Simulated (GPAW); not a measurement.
## MgS (Niningerite): what the settings do to the optical spectrum

Settings are changed, step by step, from a base run on MgS (Niningerite).

Method: DFT, PBE, plane-wave PAW (GPAW data sets), scalar-relativistic, RPA, optical limit, in GPAW 26.7.0.

## 1. Starting point

The structure is cubic, space group Fm-3m (No. 225). The conventional cell has a = 5.203 Å, b = 5.203 Å, c = 5.203 Å, α = 90.00°, β = 90.00°, γ = 90.00°. Nearest to S lie 6 Mg at 2.60 Å. Nearest to Mg lie 6 S at 2.60 Å. Farther neighbours and most contacts between anions are not listed.

As a file:

```cif
data_structure
_symmetry_space_group_name_H-M 'P 1'
_symmetry_Int_Tables_number 1
_cell_length_a 3.6793
_cell_length_b 3.6793
_cell_length_c 3.6793
_cell_angle_alpha 60.000
_cell_angle_beta 60.000
_cell_angle_gamma 60.000
_cell_volume 35.22
loop_
_atom_site_label
_atom_site_type_symbol
_atom_site_fract_x
_atom_site_fract_y
_atom_site_fract_z
_atom_site_occupancy
S1 S 0.50000 0.50000 0.50000 1
Mg2 Mg 0.00000 0.00000 0.00000 1
```

## 2. Ground state

First the ground state: is it a metal or has it a gap?

This step: DFT, PBE, plane-wave PAW (GPAW data sets), scalar-relativistic, ground state (GPAW 26.7.0).

The input, gs.py:

```python
from ase import Atoms
from ase.dft.bandgap import bandgap
from gpaw import GPAW, PW, FermiDirac

atoms = Atoms(['S', 'Mg'],
              cell=[[0.000000000000, 2.601650000000, 2.601650000000],
                    [2.601650000000, 0.000000000000, 2.601650000000],
                    [2.601650000000, 2.601650000000, 0.000000000000]],
              scaled_positions=[[0.500000000000, 0.500000000000, 0.500000000000],
                                [0.000000000000, 0.000000000000, 0.000000000000]],
              pbc=[True, True, True])
atoms.calc = GPAW(mode=PW(500), xc='PBE', kpts={'size': (7, 7, 7), 'gamma': True},
                  occupations=FermiDirac(0.05), maxiter=150, txt='gs.txt')
print('energy (eV)', atoms.get_potential_energy())
print('Fermi level (eV)', atoms.calc.get_fermi_level())
print('valence electrons', atoms.calc.get_number_of_electrons())
print('gap (eV)', bandgap(atoms.calc, output=None)[0])
print('direct gap (eV)', bandgap(atoms.calc, direct=True, output=None)[0])
atoms.calc.write('gs.gpw')
```

Launch:

```console
$ OMP_NUM_THREADS=1 python gs.py
```

Numbers of over 12 decimals in the logs are rounded to 6 here.

What it wrote:

```text
__  _  _
 | _ |_)|_||  |
 |__||  | ||/\| - 26.7.0

Versions:
  Python: 3.12.14
  ASE:    3.29.0
  Numpy:  2.5.5
  Scipy:  1.18.1
  Libxc:  7.0.0

Input parameters:
  mode=PW(ecut=500.0),
  kpts=MonkhorstPack(size=(7, 7, 7), gamma=True),
  maxiter=150,
  occupations=Occupations(name='fermi-dirac', width=0.05, fixmagmom=False),
  xc=XC(name='PBE')

Diagonalizing LCAO Hamiltonian
Converting LCAO to pw mode

[...]
|         10 |        17.891 |     0.000 |
|         11 |        17.891 |     0.000 |

Gap: 3.007 eV
Transition (v -> c):
  (s=0, k=0, n=7, [0.00, 0.00, 0.00]) -> (s=0, k=16, n=8, [0.43, 0.43, 0.00])
Direct/indirect transitions are different
Direct gap: 3.724 eV
Transition at: (s=0, k=0, n=7, [0.00, 0.00, 0.00])

--- standard output ---
energy (eV) -8.590969
Fermi level (eV) 5.863697
valence electrons 16.0
gap (eV) 3.007050
direct gap (eV) 3.724336
[key lines of the parts left out:]
Converged in 8 steps
Free energy:      -8.590969
dipole moment: (-7.470902, -7.470902, -7.470902)  # |e|*Ang
```

Wall time 4.7 s (1 thread of Arm Neoverse V1, shared host); peak memory 0.13 GiB.

Numbers from this step:

| Item | Value |
| --- | --- |
| energy | -8.591 eV |
| Fermi energy | 5.864 eV |
| gap on the k-mesh | 3.007 eV |
| direct gap on the mesh | 3.724 eV |
| electrons | 16 |

There is a gap, 3.01 eV on this mesh (points off the mesh can give less), so no carriers' term is needed.

## 3. Bands for the response

The response needs many more empty bands than the density does.

This step: DFT, PBE, plane-wave PAW (GPAW data sets), scalar-relativistic, bands at fixed density (GPAW 26.7.0).

The input, nscf.py:

```python
from ase.dft.bandgap import bandgap
from gpaw import GPAW, FermiDirac

calc = GPAW('gs.gpw').fixed_density(kpts={'size': (12, 12, 12), 'gamma': True}, nbands=42, convergence={'bands': 36},
                                    occupations=FermiDirac(0.001), txt='nscf.txt')
print('gap (eV)', bandgap(calc, output=None)[0])
print('direct gap (eV)', bandgap(calc, direct=True, output=None)[0])
print('top band over the Fermi level (eV)', min(calc.get_eigenvalues(kpt=k)[35] for k in range(len(calc.get_ibz_k_points()))) - calc.get_fermi_level())
calc.write('full.gpw', mode='all')
```

Launch:

```console
$ OMP_NUM_THREADS=1 python nscf.py
```

What it wrote:

```text
Diagonalizing LCAO Hamiltonian
Converting LCAO to pw mode
convergence criteria:
- Maximum integral of absolute [eigenst]ate change: 4e-08 eV^2 / valence electron
maximum number of iterations: 150

SCF iterations
|iter     |      energy | eigst |  dens |
|iter:   1||             | +3.71 |       |
|iter:   2||             | +2.38 |       |
|iter:   3||             | +1.43 |       |
[...]
|iter:  14||             | -6.63 |       |
|iter:  15||             | -7.28 |       |
|iter:  16||             | -7.76c|       |
SCF steps: 16
  __  _  _
 | _ |_)|_||  |
 |__||  | ||/\| - 26.7.0

Versions:
  Python: 3.12.14
  ASE:    3.29.0
  Numpy:  2.5.5
  Scipy:  1.18.1
  Libxc:  7.0.0

Input parameters:
  mode=PW(ecut=500.0),
  convergence={'bands': 36},
  gpts=array([20, 20, 20]),
  kpts=MonkhorstPack(size=(12, 12, 12), gamma=True),
  maxiter=150,
  nbands=42,
  occupations=Occupations(name='fermi-dirac', width=0.001, fixmagmom=False),
  parallel={},
  xc=XC(name='PBE')

--- standard output ---
gap (eV) 2.793744
direct gap (eV) 3.724336
top band over the Fermi level (eV) 38.066796
```

Elapsed: 62 s, on 1 thread; peak memory 0.19 GiB.

Read-outs, printed or worked out from the files:

| Item | Value |
| --- | --- |
| gap on the k-mesh | 2.794 eV |

## 4. Dielectric function, RPA

Local fields let the induced charge screen the field inside the cell, which as a rule lowers ε, most along directions where the density is uneven.

This step: DFT, PBE, plane-wave PAW (GPAW data sets), scalar-relativistic, RPA, optical limit (GPAW 26.7.0).

The input, df.py:

```python
from gpaw.response.df import DielectricFunction

df = DielectricFunction('full.gpw', frequencies={'type': 'nonlinear', 'domega0': 0.03, 'omega2': 8},
                        ecut=50,
                        eta=0.15,
                        nbands=36,
                        txt='df.txt')
for direction in ['x']:
    df.get_dielectric_function(xc='RPA', direction=direction, filename=f'df_{direction}.csv')
```

Launch:

```console
$ OMP_NUM_THREADS=1 python df.py
```

What it wrote:

```text
Using integrator: PointIntegrator
NonLinearFrequencyDescriptor(from 0.000 to 120.724 eV, 556 points)
Nonperiodic BCs:  [False False False]
Using integrator: PointIntegrator
NonLinearFrequencyDescriptor(from 0.000 to 120.724 eV, 556 points)
Nonperiodic BCs:  [False False False]

Calculating chi0 body with:
    Ground state adapter containing:
    Number of spins: 1
    Number of kpoints: 1728
    Number of irreducible kpoints: 72
    Number of completely occupied states: 8
    Number of partially occupied states: 8

    Linear response parametrization:
    q_c: [0.0, 0.0, 0.0]
[...]
Calculating chi0 optical extensions with:
    Ground state adapter containing:
    Number of spins: 1
    Number of kpoints: 1728
    Number of irreducible kpoints: 72
    Number of completely occupied states: 8
    Number of partially occupied states: 8

    Linear response parametrization:
    Number of frequency points: 556
    Planewave cutoff: 50.0
    Number of bands: 36
    Number of planewaves: 27
    Broadening (eta): 0.15
Integrating chi0 head and wings.

Symmetries of q_c:
    Direct symmetries (Uq -> q): 48
    Indirect symmetries (TUq -> q): 0
In total 48 allowed symmetries.

72 groups of equivalent kpoints. 95.833333% reduction.

Integral kind: spectral function wings
```

Wall time 7.8 s (1 thread); peak memory 0.22 GiB.

This step gave:

* electronic dielectric constant ε∞, mean over x, y and z (by symmetry where fewer were run): 5.021
* main peak of Im epsilon, first axis: 6.234 eV

Values under the direct gap are tails of Lorentzian lines. Table of Im ε, E ∥ x by photon energy; read off at these points:

| photon energy (eV) | Im ε, E ∥ x |
| --- | --- |
| 0.00 | 0 |
| 0.50 | 0.0139 |
| 1.00 | 0.0290 |
| 1.50 | 0.0470 |
| 2.00 | 0.0704 |
| 2.50 | 0.104 |
| 3.00 | 0.160 |
| 3.50 | 0.307 |
| 4.00 | 0.705 |
| 4.50 | 1.84 |
| 5.00 | 4.49 |
| 5.50 | 8.07 |
| 6.00 | 10.8 |
| 6.23 | 13.0 |
| 6.50 | 8.05 |
| 7.00 | 6.60 |
| 7.50 | 5.62 |
| 8.00 | 5.22 |
| 8.50 | 6.58 |
| 9.00 | 4.03 |
| 9.50 | 3.15 |
| 10.00 | 3.01 |
| 10.50 | 2.74 |
| 11.00 | 2.45 |
| 11.50 | 2.18 |
| 12.00 | 1.79 |
| 12.50 | 1.50 |
| 13.00 | 1.34 |
| 13.50 | 1.36 |

The most distinct maxima of the Im ε, E ∥ x lie at 6.23 and 8.52 eV, the highest at 6.23 eV. 

## 5. Scissors of 0.4 eV

The gap is opened by hand; the transitions move up and the static response falls.

df.py, as its differences from that of step 4:

```diff
@@ -6,2 +6,3 @@
                         nbands=36,
+                        eshift=0.4,
                         txt='df.txt')
```

Launch:

```console
$ OMP_NUM_THREADS=1 python df.py
```

What it wrote:

```text
Using integrator: PointIntegrator
NonLinearFrequencyDescriptor(from 0.000 to 120.724 eV, 556 points)
Nonperiodic BCs:  [False False False]
Using integrator: PointIntegrator
NonLinearFrequencyDescriptor(from 0.000 to 120.724 eV, 556 points)
Nonperiodic BCs:  [False False False]

Calculating chi0 body with:
    Ground state adapter containing:
    Number of spins: 1
    Number of kpoints: 1728
    Number of irreducible kpoints: 72
    Number of completely occupied states: 8
    Number of partially occupied states: 8

    Linear response parametrization:
    q_c: [0.0, 0.0, 0.0]
[...]
Calculating chi0 optical extensions with:
    Ground state adapter containing:
    Number of spins: 1
    Number of kpoints: 1728
    Number of irreducible kpoints: 72
    Number of completely occupied states: 8
    Number of partially occupied states: 8

    Linear response parametrization:
    Number of frequency points: 556
    Planewave cutoff: 50.0
    Number of bands: 36
    Number of planewaves: 27
    Broadening (eta): 0.15
Integrating chi0 head and wings.

Symmetries of q_c:
    Direct symmetries (Uq -> q): 48
    Indirect symmetries (TUq -> q): 0
In total 48 allowed symmetries.

72 groups of equivalent kpoints. 95.833333% reduction.

Integral kind: spectral function wings
```

Elapsed: 7.9 s, on 1 thread; peak memory 0.22 GiB.

This step gave:

```
electronic dielectric constant ε∞, mean over x, y and z (by symmetry where fewer were run) : 4.812
main peak of Im epsilon, first axis                                                        : 6.637 eV
```

The runs together. Im ε against photon energy; read off at these points:

| photon energy (eV) | base run | scissors of 0.4 eV |
| --- | --- | --- |
| 0.00 | 0 | 0 |
| 0.50 | 0.0139 | 0.0115 |
| 1.00 | 0.0290 | 0.0238 |
| 1.50 | 0.0470 | 0.0381 |
| 2.00 | 0.0704 | 0.0560 |
| 2.50 | 0.104 | 0.0801 |
| 3.00 | 0.160 | 0.116 |
| 3.50 | 0.307 | 0.180 |
| 4.00 | 0.705 | 0.393 |
| 4.50 | 1.84 | 0.988 |
| 5.00 | 4.49 | 2.24 |
| 5.50 | 8.07 | 5.67 |
| 6.00 | 10.8 | 9.75 |
| 6.23 | 13.0 | 11.0 |
| 6.50 | 8.05 | 11.6 |
| 6.66 | 6.61 | 12.9 |
| 7.00 | 6.60 | 6.89 |
| 7.50 | 5.62 | 6.07 |
| 8.00 | 5.22 | 5.47 |
| 8.50 | 6.58 | 5.53 |
| 9.00 | 4.03 | 6.53 |
| 9.50 | 3.15 | 4.01 |
| 10.00 | 3.01 | 3.24 |
| 10.50 | 2.74 | 2.98 |
| 11.00 | 2.45 | 2.62 |
| 11.50 | 2.18 | 2.42 |
| 12.00 | 1.79 | 2.11 |
| 12.50 | 1.50 | 1.66 |
| 13.00 | 1.34 | 1.53 |
| 13.50 | 1.36 | 1.32 |

ε∞ goes from 5.02 to 4.81 and the main peak goes from 6.23 to 6.64 eV, at about the same cost with the bands' step included (this step alone took 7.9 s, against 7.8 s).

## 6. Scissors of 0.8 eV

df.py, as its differences from that of step 5:

```diff
@@ -6,3 +6,3 @@
                         nbands=36,
-                        eshift=0.4,
+                        eshift=0.8,
                         txt='df.txt')
```

Launch:

```console
$ OMP_NUM_THREADS=1 python df.py
```

What it wrote:

```text
Using integrator: PointIntegrator
NonLinearFrequencyDescriptor(from 0.000 to 120.724 eV, 556 points)
Nonperiodic BCs:  [False False False]
Using integrator: PointIntegrator
NonLinearFrequencyDescriptor(from 0.000 to 120.724 eV, 556 points)
Nonperiodic BCs:  [False False False]

Calculating chi0 body with:
    Ground state adapter containing:
    Number of spins: 1
    Number of kpoints: 1728
    Number of irreducible kpoints: 72
    Number of completely occupied states: 8
    Number of partially occupied states: 8

    Linear response parametrization:
    q_c: [0.0, 0.0, 0.0]
[...]
Calculating chi0 optical extensions with:
    Ground state adapter containing:
    Number of spins: 1
    Number of kpoints: 1728
    Number of irreducible kpoints: 72
    Number of completely occupied states: 8
    Number of partially occupied states: 8

    Linear response parametrization:
    Number of frequency points: 556
    Planewave cutoff: 50.0
    Number of bands: 36
    Number of planewaves: 27
    Broadening (eta): 0.15
Integrating chi0 head and wings.

Symmetries of q_c:
    Direct symmetries (Uq -> q): 48
    Indirect symmetries (TUq -> q): 0
In total 48 allowed symmetries.

72 groups of equivalent kpoints. 95.833333% reduction.

Integral kind: spectral function wings
```

The job ended after 7.8 s (1 thread; peak memory 0.22 GiB).

Read-outs, printed or worked out from the files:

| Property | Result |
| --- | --- |
| electronic dielectric constant ε∞, mean over x, y and z (by symmetry where fewer were run) | 4.625 |
| main peak of Im epsilon, first axis | 7.035 eV |

The runs together. Im ε against photon energy; read off at these points:

| photon energy (eV) | base run | scissors of 0.8 eV |
| --- | --- | --- |
| 0.00 | 0 | 0 |
| 0.50 | 0.0139 | 0.00960 |
| 1.00 | 0.0290 | 0.0198 |
| 1.50 | 0.0470 | 0.0315 |
| 2.00 | 0.0704 | 0.0455 |
| 2.50 | 0.104 | 0.0638 |
| 3.00 | 0.160 | 0.0893 |
| 3.50 | 0.307 | 0.129 |
| 4.00 | 0.705 | 0.203 |
| 4.50 | 1.84 | 0.495 |
| 5.00 | 4.49 | 1.30 |
| 5.50 | 8.07 | 2.79 |
| 6.00 | 10.8 | 6.77 |
| 6.23 | 13.0 | 7.29 |
| 6.50 | 8.05 | 10.7 |
| 7.00 | 6.60 | 12.8 |
| 7.50 | 5.62 | 6.62 |
| 8.00 | 5.22 | 5.61 |
| 8.50 | 6.58 | 5.21 |
| 9.00 | 4.03 | 5.94 |
| 9.50 | 3.15 | 6.06 |
| 10.00 | 3.01 | 4.01 |
| 10.50 | 2.74 | 3.35 |
| 11.00 | 2.45 | 3.11 |
| 11.50 | 2.18 | 2.51 |
| 12.00 | 1.79 | 2.42 |
| 12.50 | 1.50 | 2.04 |
| 13.00 | 1.34 | 1.60 |
| 13.50 | 1.36 | 1.58 |

ε∞ goes from 5.02 to 4.62 and the main peak goes from 6.23 to 7.03 eV, at about the same cost with the bands' step included (this step alone took 7.8 s, against 7.8 s).

## 7. Scissors of 1.2 eV

A scissors shift moves all empty bands up rigidly, as a cheap stand-in for the quasiparticle correction.

df.py, as its differences from that of step 6:

```diff
@@ -6,3 +6,3 @@
                         nbands=36,
-                        eshift=0.8,
+                        eshift=1.2,
                         txt='df.txt')
```

Launch:

```console
$ OMP_NUM_THREADS=1 python df.py
```

What it wrote:

```text
Using integrator: PointIntegrator
NonLinearFrequencyDescriptor(from 0.000 to 120.724 eV, 556 points)
Nonperiodic BCs:  [False False False]
Using integrator: PointIntegrator
NonLinearFrequencyDescriptor(from 0.000 to 120.724 eV, 556 points)
Nonperiodic BCs:  [False False False]

Calculating chi0 body with:
    Ground state adapter containing:
    Number of spins: 1
    Number of kpoints: 1728
    Number of irreducible kpoints: 72
    Number of completely occupied states: 8
    Number of partially occupied states: 8

    Linear response parametrization:
    q_c: [0.0, 0.0, 0.0]
[...]
Calculating chi0 optical extensions with:
    Ground state adapter containing:
    Number of spins: 1
    Number of kpoints: 1728
    Number of irreducible kpoints: 72
    Number of completely occupied states: 8
    Number of partially occupied states: 8

    Linear response parametrization:
    Number of frequency points: 556
    Planewave cutoff: 50.0
    Number of bands: 36
    Number of planewaves: 27
    Broadening (eta): 0.15
Integrating chi0 head and wings.

Symmetries of q_c:
    Direct symmetries (Uq -> q): 48
    Indirect symmetries (TUq -> q): 0
In total 48 allowed symmetries.

72 groups of equivalent kpoints. 95.833333% reduction.

Integral kind: spectral function wings
```

Elapsed: 7.8 s, on 1 thread; peak memory 0.22 GiB.

Numbers from this step:

```
electronic dielectric constant ε∞, mean over x, y and z (by symmetry where fewer were run) : 4.457
main peak of Im epsilon, first axis                                                        : 7.434 eV
```

The runs together. Table of Im ε by photon energy; read off at these points:

| photon energy (eV) | base run | scissors of 1.2 eV |
| --- | --- | --- |
| 0.00 | 0 | 0 |
| 0.50 | 0.0139 | 0.00813 |
| 1.00 | 0.0290 | 0.0167 |
| 1.50 | 0.0470 | 0.0264 |
| 2.00 | 0.0704 | 0.0377 |
| 2.50 | 0.104 | 0.0520 |
| 3.00 | 0.160 | 0.0709 |
| 3.50 | 0.307 | 0.0981 |
| 4.00 | 0.705 | 0.142 |
| 4.50 | 1.84 | 0.231 |
| 5.00 | 4.49 | 0.539 |
| 5.50 | 8.07 | 1.38 |
| 6.00 | 10.8 | 3.01 |
| 6.23 | 13.0 | 4.85 |
| 6.50 | 8.05 | 7.22 |
| 7.00 | 6.60 | 11.0 |
| 7.44 | 5.57 | 13.0 |
| 7.50 | 5.62 | 12.4 |
| 8.00 | 5.22 | 6.82 |
| 8.50 | 6.58 | 5.38 |
| 9.00 | 4.03 | 5.04 |
| 9.50 | 3.15 | 6.28 |
| 10.00 | 3.01 | 5.40 |
| 10.50 | 2.74 | 3.73 |
| 11.00 | 2.45 | 3.33 |
| 11.50 | 2.18 | 3.17 |
| 12.00 | 1.79 | 2.44 |
| 12.50 | 1.50 | 2.42 |
| 13.00 | 1.34 | 2.03 |
| 13.50 | 1.36 | 1.54 |

ε∞ goes from 5.02 to 4.46 and the main peak goes from 6.23 to 7.43 eV, at about the same cost with the bands' step included (this step alone took 7.8 s, against 7.8 s).

(Continued in part 2 of 2.)

[Machine, clock and banner lines and Python warnings are left out of the logs.]

[Logs are printed without paths, hosts, clocks, repeated set-up lines and the standing remarks that a program may print on its own settings, such as how far it seeks lower states.]

[Hosts, paths, dates, database ids (printed as entryN), source tags and the programs' standing remarks are cut or masked in the printed files.]
